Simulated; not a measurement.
# The valence band of Pb2Bi2Te2S3 as photoemission sees it, part 3 of 3

Aim: the valence spectrum of Pb2Bi2Te2S3 from He I to hard X-rays, and which orbitals make each feature.

DFT, r2SCAN, plane-wave PAW, default files, scalar-relativistic (the session's first sound run).

So far. Step 2 (Self-consistent run, DOS and bands): At this level the gap is 0.63 eV on the path.

## 4. With PBEsol

This step: DFT, PBEsol, plane-wave PAW, default files, scalar-relativistic.

The run is repeated with PBEsol on the same cell, to see how much the levels hang on the functional.

Contents of input.yaml:

```yaml
crystal:
  lattice:
    - [4.25788, 0.0, 0.0]
    - [-2.12894, 3.6874322463, 0.0]
    - [0.0, 0.0, 16.9431]
  atoms:
    - { symbol: Bi, position: [0.0, 0.0, 0.80523] }
    - { symbol: Bi, position: [0.0, 0.0, 0.19477] }
    - { symbol: Pb, position: [0.6666666667, 0.3333333333, 0.39877] }
    - { symbol: Pb, position: [0.3333333333, 0.6666666667, 0.60123] }
    - { symbol: Te, position: [0.6666666667, 0.3333333333, 0.0894] }
    - { symbol: Te, position: [0.3333333333, 0.6666666667, 0.9106] }
    - { symbol: S, position: [0.0, 0.0, 0.5] }
    - { symbol: S, position: [0.6666666667, 0.3333333333, 0.70183] }
    - { symbol: S, position: [0.3333333333, 0.6666666667, 0.29817] }
kpoints:
  mp_grid: { grid: [6, 6, 2] }
  band_path:
    path:
      - [[0.0, 0.0, 0.0], [0.5, 0.0, 0.0], [0.333333, 0.333333, 0.0], [0.0, 0.0, 0.0], [0.0, 0.0, 0.5], [0.5, 0.0, 0.5], [0.333333, 0.333333, 0.5], [0.0, 0.0, 0.5]]
      - [[0.5, 0.0, 0.5], [0.5, 0.0, 0.0]]
      - [[0.333333, 0.333333, 0.5], [0.333333, 0.333333, 0.0]]
    npoints: 10
scf:
  occupations: { method: fermi_dirac, width: 0.02 }
  n_extra_bands: 22
hamiltonian:
  xc: pbesol
  pseudopotentials: { kind: paw }
output:
  forces: true
  stress: true
  dos:
    projected: true
    de: 0.05
    e_range: [-30, 12]
    nscf_kmesh: { grid: [12, 12, 4] }
  fatbands: true
```

Run with:

```
$ dft run input.yaml --threads 4 --pin off --max-ram 12288MiB --backend cpu --events-out ev --progress --plain --runs-dir out
```

Numbers of over 12 decimals in the logs are rounded to 6 here.

The log of the run:

```text
[...]
Crystal: 9 atoms, lattice volume = 266.018 Å³
Basis set: ecut = 420 eV, 5175 PW (Γ), exchange–correlation on 60×60×240 points (8 copies of the dense FFT grid, shifted against one another)
Bands: 76, of which v1, the nominal top of the filled ones, is band 54 counted from 1 (53 counted from 0)
Symmetry: 12 space group operations
[...]
k-points: 14 of 72
[...]
SCF iter   1: F=—  HF=-64455.194085 eV  |F-HF|=—  |Δ(HF+E_count)|=         —  Δρ=3.49e-3  dr2=6.09e-2  ethr=1.77e-3  ⟨swp⟩=6.3  Hψ=4558  notcnv=0  defer=119
[...]
SCF iter   8: F=-64455.172979 eV  HF=-64455.172979 eV  |F-HF|=1.30e-9  |Δ(HF+E_count)|=   6.24e-9  Δρ=1.91e-6  dr2=2.22e-8  ethr=9.26e-11  ⟨swp⟩=16.8  Hψ=6633  notcnv=0
SCF 1 converged in 8 iterations: F = -64455.172979 eV  dr2 = 2.22e-8
[...]
NSCF: frozen V_eff on 93 k-points
[...]
SCF converged after 8 iterations
Free energy (F): -64455.172979 eV
[...]
Internal energy: -64455.172974 eV  (E = F + TS)
E sigma→0 (E₀):  -64455.172976 eV
Entropy (-TS):   -0.000005 eV (-0.001 meV/atom)
Fermi energy:    8.309078 eV
[...]
--- Forces (eV/Å), atoms counted from 1 ---
  atom   1  Bi     0.00000000    -0.00000000    -0.02873335
  atom   2  Bi    -0.00000000     0.00000000     0.02873335
  atom   3  Pb    -0.00000000    -0.00000000    -0.02716658
  atom   4  Pb     0.00000000     0.00000000     0.02716658
  atom   5  Te     0.00000000     0.00000000     0.09046341
  atom   6  Te    -0.00000000    -0.00000000    -0.09046341
  atom   7  S      0.00000000     0.00000000     0.00000000
  atom   8  S      0.00000000    -0.00000000    -0.04017007
  atom   9  S      0.00000000     0.00000000     0.04017007
  max |Σ_I F_I| component: 1.16e-18 eV/Å
--- Stress (GPa, compression-positive) ---
       -1.755126      -0.000000       0.000000
       -0.000000      -1.755126      -0.000000
        0.000000       0.000000      -1.655267
  P = ⅓ Tr σ = -1.7218 GPa (-17.218 kbar)
--- Band table (eV; the first three rows and the last of 14) ---
  k-point 0: bands = [... 50 lower, 7.2938, 7.3493, 7.3493, 8.1599, 8.4583, 9.4066, 9.6046, 9.6046, ... 18 higher]
  k-point 1: bands = [... 50 lower, 7.3364, 7.3364, 7.5709, 7.8118, 8.8664, 9.1249, 9.7448, 9.7448, ... 18 higher]
  k-point 2: bands = [... 50 lower, 7.1652, 7.2323, 7.2696, 7.8230, 9.2370, 9.6412, 10.0210, 10.2315, ... 18 higher]
  k-point 13: bands = [... 50 lower, 6.8877, 6.8937, 7.0144, 7.0144, 10.0895, 10.0895, 10.4735, 10.8223, ... 18 higher]
```

The job ended after 51 s (4 threads of Arm Neoverse V1, shared host; peak memory 1.3 GiB).

Numbers from this step:

- free energy: -64455.1730 eV
- Fermi energy: 8.309 eV
- pressure: -1.722 GPa
- gap on the k-mesh: 0.2984 eV
- gap on the path: 0.2984 eV
- least direct gap on the path: 0.2984 eV

Electronic bands along the path, in eV, zero at the valence-band maximum; v1 is the highest filled band, c1 the lowest empty one:

```csv
point,v4,v3,v2,v1,c1,c2,c3,c4
Γ,-0.87,-0.81,-0.81,0.00,0.30,1.25,1.45,1.45
halfway,-1.36,-1.07,-0.73,-0.39,1.05,1.63,1.97,2.24
M,-1.48,-1.43,-1.18,-0.63,1.06,1.64,1.81,2.23
halfway,-1.40,-1.36,-1.01,-0.59,1.17,1.88,2.14,2.40
K,-1.81,-0.80,-0.78,-0.78,1.63,1.63,1.97,3.21
halfway,-1.23,-1.09,-0.63,-0.56,1.43,1.59,1.96,2.36
Γ,-0.87,-0.81,-0.81,0.00,0.30,1.25,1.45,1.45
halfway,-0.82,-0.82,-0.74,-0.18,0.50,1.14,1.49,1.49
A,-0.82,-0.82,-0.59,-0.35,0.71,0.96,1.58,1.58
halfway,-1.27,-1.08,-0.94,-0.57,1.29,1.59,2.13,2.26
L,-1.70,-1.48,-1.22,-0.47,0.78,1.87,1.96,2.27
halfway,-1.82,-1.29,-0.76,-0.72,1.52,1.68,2.08,2.36
H,-1.27,-1.27,-1.15,-1.15,1.93,1.93,2.31,2.66
halfway,-1.08,-1.00,-0.92,-0.71,1.77,1.80,1.87,1.91
A,-0.82,-0.82,-0.59,-0.35,0.71,0.96,1.58,1.58
jump to L,-1.70,-1.48,-1.22,-0.47,0.78,1.87,1.96,2.27
halfway,-1.65,-1.28,-1.19,-0.59,0.94,1.67,1.97,2.13
M,-1.48,-1.43,-1.18,-0.63,1.06,1.64,1.81,2.23
jump to H,-1.27,-1.27,-1.15,-1.15,1.93,1.93,2.31,2.66
halfway,-1.63,-0.94,-0.94,-0.94,1.76,1.76,2.10,2.94
K,-1.81,-0.80,-0.78,-0.78,1.63,1.63,1.97,3.21
```

Of the projections kept (Bi s, Bi p, Pb s, Pb p, Te s, Te p, S s, S p, not projected), the largest for each band there; the rest of the weight can lie on other orbitals:

```csv
point,v4,v3,v2,v1,c1,c2,c3,c4
Γ,S p 0.41,Te p 0.67,Te p 0.67,Te p 0.46,Pb p 0.37,Bi p 0.36,Bi p 0.53,Bi p 0.53
M,S p 0.55,Te p 0.51,Te p 0.39,S p 0.51,Pb p 0.38,Bi p 0.45,Bi p 0.39,Pb p 0.49
K,Te p 0.43,S p 0.51,S p 0.58,S p 0.58,Bi p 0.41,Bi p 0.41,Pb p 0.45,Bi p 0.37
Γ,S p 0.41,Te p 0.67,Te p 0.67,Te p 0.46,Pb p 0.37,Bi p 0.36,Bi p 0.53,Bi p 0.53
A,Te p 0.67,Te p 0.67,S p 0.56,Te p 0.36,Te p 0.41,Bi p 0.48,Bi p 0.63,Bi p 0.63
L,S p 0.34,S p 0.44,S p 0.47,S p 0.47,Pb p 0.38,Bi p 0.39,Bi p 0.34,Pb p 0.37
```

Simulated valence spectra by photon energy, shown to 13 eV, since a deeper line would dwarf them at some energies; the 100 % can be that line's tail at the edge; this run's widths, added to any smearing of the DOS itself: Gaussian 0.35 eV, Lorentzian 0.1 eV. Intensity against binding energy, zero at the valence-band maximum; values in % of the maximum within 13 eV:

```csv
binding energy (eV),21.2 eV,40.8 eV,1486.7 eV,5414.7 eV,5950 eV
-1,0.772,0.829,0.631,0.580,0.562
0,4.45,3.58,3.29,3.10,3.02
1,90.0,65.7,61.3,54.6,53.0
2,89.4,68.1,53.5,45.9,44.5
3,95.6,80.2,53.5,50.9,49.8
4,54.1,49.2,30.3,31.6,31.0
5,13.8,13.2,7.63,8.27,8.15
6,0.854,1.44,1.12,1.22,1.21
7,2.39,4.55,8.46,10.5,10.5
8,14.9,11.1,38.4,56.7,57.7
9,5.81,9.15,26.6,37.5,37.8
10,7.55,14.4,41.4,58.3,58.8
11,-,22.3,47.2,62.1,62.4
12,-,99.3,99.5,82.8,80.1
```

Spectra as before, but with a recipe of its own (widths, and in some runs the light), which changes peak heights and what is resolved: Gaussian 0.35 eV, Lorentzian 0.1 eV plus 0 times the binding energy, linear light, analyser at 10°, Fermi edge at 77 K; some photon energies differ too.

The two runs compared:

```csv
quantity,this run,base run,difference
gap on the path (eV),0.2984,0.6253,-0.327
least direct gap on the path (eV),0.2984,0.6253,-0.327
gap on the k-mesh (eV),0.29844,0.62532,-0.327
```

One result that differs is the gap on the path, 0.298 eV against 0.625 eV.

## 5. With LDA

This step: DFT, LDA, plane-wave PAW, default files, scalar-relativistic.

The run is repeated with LDA on the same cell, to see how much the levels hang on the functional.

Changes to input.yaml since step 4:

```diff
@@ -27,3 +27,3 @@
 hamiltonian:
-  xc: pbesol
+  xc: lda
   pseudopotentials: { kind: paw }
```

The log of the run:

```text
[...]
Crystal: 9 atoms, lattice volume = 266.018 Å³
Basis set: ecut = 420 eV, 5175 PW (Γ)
Bands: 76, of which v1, the nominal top of the filled ones, is band 54 counted from 1 (53 counted from 0)
Symmetry: 12 space group operations
[...]
k-points: 14 of 72
[...]
SCF iter   1: F=—  HF=-63642.822883 eV  |F-HF|=—  |Δ(HF+E_count)|=         —  Δρ=4.89e-3  dr2=7.91e-2  ethr=1.77e-3  ⟨swp⟩=6.4  Hψ=4640  notcnv=0  defer=117
[...]
SCF iter   8: F=-63642.794525 eV  HF=-63642.794525 eV  |F-HF|=3.02e-9  |Δ(HF+E_count)|=   2.03e-8  Δρ=9.73e-7  dr2=7.31e-9  ethr=9.26e-11  ⟨swp⟩=4.0  Hψ=3227  notcnv=0
SCF 1 converged in 8 iterations: F = -63642.794525 eV  dr2 = 7.31e-9
[...]
SCF converged after 8 iterations
Free energy (F): -63642.794525 eV
[...]
Internal energy: -63642.794516 eV  (E = F + TS)
E sigma→0 (E₀):  -63642.794521 eV
Entropy (-TS):   -0.000010 eV (-0.001 meV/atom)
Fermi energy:    8.107601 eV
[...]
--- Forces (eV/Å), atoms counted from 1 ---
  atom   1  Bi     0.00000000     0.00000000     0.01346056
  atom   2  Bi    -0.00000000     0.00000000    -0.01346056
  atom   3  Pb     0.00000000    -0.00000000    -0.02237193
  atom   4  Pb     0.00000000     0.00000000     0.02237193
  atom   5  Te     0.00000000     0.00000000     0.19410483
  atom   6  Te    -0.00000000    -0.00000000    -0.19410483
  atom   7  S      0.00000000     0.00000000     0.00000000
  atom   8  S     -0.00000000    -0.00000000    -0.05705811
  atom   9  S      0.00000000     0.00000000     0.05705811
  max |Σ_I F_I| component: 2.08e-17 eV/Å
--- Stress (GPa, compression-positive) ---
       -3.156096       0.000000       0.000000
       -0.000000      -3.156096       0.000000
        0.000000       0.000000      -3.124485
  P = ⅓ Tr σ = -3.1456 GPa (-31.456 kbar)
--- Band table (eV; the first three rows and the last of 14) ---
  k-point 0: bands = [... 50 lower, 7.1038, 7.1752, 7.1752, 7.9714, 8.2438, 9.2069, 9.3905, 9.3905, ... 18 higher]
  k-point 1: bands = [... 50 lower, 7.1608, 7.1608, 7.3796, 7.6147, 8.6678, 8.9126, 9.5338, 9.5338, ... 18 higher]
  k-point 2: bands = [... 50 lower, 6.9866, 7.0653, 7.0966, 7.6422, 9.0215, 9.4364, 9.8022, 10.0095, ... 18 higher]
  k-point 13: bands = [... 50 lower, 6.7031, 6.7272, 6.8398, 6.8398, 9.8826, 9.8826, 10.2532, 10.6069, ... 18 higher]
```

The job ended after 53 s (4 threads; peak memory 1.3 GiB; 3.5 min of CPU time).

Numbers from this step:

```
free energy                                    : -63642.7945 eV
Fermi energy                                   : 8.108 eV
pressure                                       : -3.146 GPa
gap on the k-mesh                              : 0.2725 eV
share of occupied states in no projected shell : 0.0033 of the occupied states in the window
gap on the path                                : 0.2725 eV
least direct gap on the path                   : 0.2725 eV
```

Electronic bands along the path, in eV, zero at the valence-band maximum; v1 is the highest filled band, c1 the lowest empty one:

```csv
point,v4,v3,v2,v1,c1,c2,c3,c4
Γ,-0.87,-0.80,-0.80,0.00,0.27,1.24,1.42,1.42
halfway,-1.34,-1.04,-0.72,-0.38,1.02,1.61,1.94,2.22
M,-1.45,-1.41,-1.17,-0.63,1.05,1.62,1.79,2.20
halfway,-1.37,-1.34,-0.99,-0.59,1.15,1.85,2.11,2.38
K,-1.80,-0.78,-0.76,-0.76,1.60,1.60,1.93,3.18
halfway,-1.22,-1.06,-0.61,-0.54,1.39,1.55,1.94,2.32
Γ,-0.87,-0.80,-0.80,0.00,0.27,1.24,1.42,1.42
halfway,-0.80,-0.80,-0.74,-0.18,0.48,1.12,1.47,1.47
A,-0.81,-0.81,-0.59,-0.36,0.70,0.94,1.56,1.56
halfway,-1.25,-1.05,-0.93,-0.57,1.27,1.57,2.10,2.23
L,-1.69,-1.46,-1.18,-0.46,0.76,1.84,1.95,2.25
halfway,-1.80,-1.28,-0.74,-0.70,1.49,1.66,2.06,2.34
H,-1.27,-1.24,-1.13,-1.13,1.91,1.91,2.28,2.64
halfway,-1.07,-0.98,-0.90,-0.70,1.75,1.77,1.84,1.88
A,-0.81,-0.81,-0.59,-0.36,0.70,0.94,1.56,1.56
jump to L,-1.69,-1.46,-1.18,-0.46,0.76,1.84,1.95,2.25
halfway,-1.62,-1.25,-1.17,-0.59,0.92,1.65,1.95,2.11
M,-1.45,-1.41,-1.17,-0.63,1.05,1.62,1.79,2.20
jump to H,-1.27,-1.24,-1.13,-1.13,1.91,1.91,2.28,2.64
halfway,-1.62,-0.92,-0.92,-0.92,1.74,1.74,2.07,2.91
K,-1.80,-0.78,-0.76,-0.76,1.60,1.60,1.93,3.18
```

Of the projections kept (Bi s, Bi p, Pb s, Pb p, Te s, Te p, S s, S p, not projected), the largest for each band there; the rest of the weight can lie on other orbitals:

```csv
point,v4,v3,v2,v1,c1,c2,c3,c4
Γ,S p 0.41,Te p 0.67,Te p 0.67,Te p 0.46,Pb p 0.37,Bi p 0.35,Bi p 0.52,Bi p 0.52
M,S p 0.56,Te p 0.51,Te p 0.39,S p 0.51,Pb p 0.38,Bi p 0.45,Bi p 0.39,Pb p 0.49
K,Te p 0.43,S p 0.52,S p 0.58,S p 0.58,Bi p 0.41,Bi p 0.41,Pb p 0.45,Bi p 0.37
Γ,S p 0.41,Te p 0.67,Te p 0.67,Te p 0.46,Pb p 0.37,Bi p 0.35,Bi p 0.52,Bi p 0.52
A,Te p 0.66,Te p 0.66,S p 0.56,Te p 0.35,Te p 0.42,Bi p 0.48,Bi p 0.63,Bi p 0.63
L,S p 0.34,S p 0.45,S p 0.48,S p 0.47,Pb p 0.38,Bi p 0.39,Bi p 0.34,Pb p 0.37
```

The two runs compared:

```csv
quantity,this run,base run,difference
gap on the path (eV),0.2725,0.6253,-0.353
least direct gap on the path (eV),0.2725,0.6253,-0.353
gap on the k-mesh (eV),0.27249,0.62532,-0.353
```

One result that differs is the gap on the k-mesh, 0.272 eV against 0.625 eV.

## 6. What came out

```
least gap on the mesh and the path                           : 0.63 eV
strongest listed peak within 13 eV of the zero, at 1486.7 eV : 12.7 eV binding, mostly S 3s
strongest listed peak within 13 eV of the zero, at 21.2 eV   : 3.3 eV binding, led by S 3p
r²SCAN (96 s on 4 threads)                                   : gap 0.63 eV, highest Al Kα peak within 13 eV at 12.7 eV (S 3s)
PBEsol (51 s on 4 threads)                                   : gap 0.30 eV, highest Al Kα peak within 13 eV at 12.0 eV (S 3s)
LDA (53 s on 4 threads)                                      : gap 0.27 eV, highest Al Kα peak within 13 eV at 11.9 eV (S 3s)
```

**Reading.** Pb2Bi2Te2S3 is an insulator or semiconductor at the base level (gap 0.63 eV), and its valence spectrum changes with photon energy as the shells' cross sections do. At 21.2 eV the valence spectrum has its highest listed peaks within 10.8 eV at 1.4 eV (mixed, Te 5p leading), 2.5 eV (mixed, S 3p leading) and 3.3 eV (mixed, S 3p leading). At 1486.7 eV the valence spectrum has its highest listed peaks within 13 eV at 1.4 eV (Te 5p), 2.5 eV (mixed, Te 5p leading), 3.3 eV (mixed, Te 5p leading), 11.7 eV (mixed, Te 5s leading) and 12.7 eV (S 3s), and the deeper Bi 5d line at 23.8 eV is higher still (without the spin–orbit splitting that a measurement shows). The shell named is the one with most of the intensity, cross sections included, not always the one with most states there. With PBEsol, the gap on the path moves from 0.63 to 0.30 eV. With LDA, the gap on the path moves from 0.63 to 0.27 eV. At 21.2 eV the area is led by S 3p (41 %), at 5950 eV by Bi 5d (44 %), a shell that the model's window at 21.2 eV leaves out. These are Kohn–Sham levels; self-energy shifts and satellites are missing. Semilocal functionals underbind filled localised shells, so the Bi 5d and Pb 5d peak should lie deeper in a measurement, and spin–orbit coupling splits d and f lines of heavy atoms. Each run has its own recipe for the spectra (widths, photon energies, in some runs the light), so peak heights and places can differ between runs for that reason too. Semilocal Kohn–Sham gaps are too small as a rule. Runs of this task that aren't shown: a run on the same cell and settings as one shown. Spin–orbit coupling is left out, which matters for the heavy atoms here.

[Logs are printed without paths, hosts, clocks, repeated set-up lines and the standing remarks that a program may print on its own settings, such as how far it seeks lower states.]

[Hosts, paths, dates, database ids (printed as entryN), source tags and the programs' standing remarks are cut or masked in the printed files.]

[Maps of the electrostatic potential energy from the program leave out the sawtooth potential of an applied field or a dipole correction, so their vacuum need not be flat; work functions include it.]

[Peak lists hold at most the 14 tallest peaks of each spectrum; further lines can be left out.]
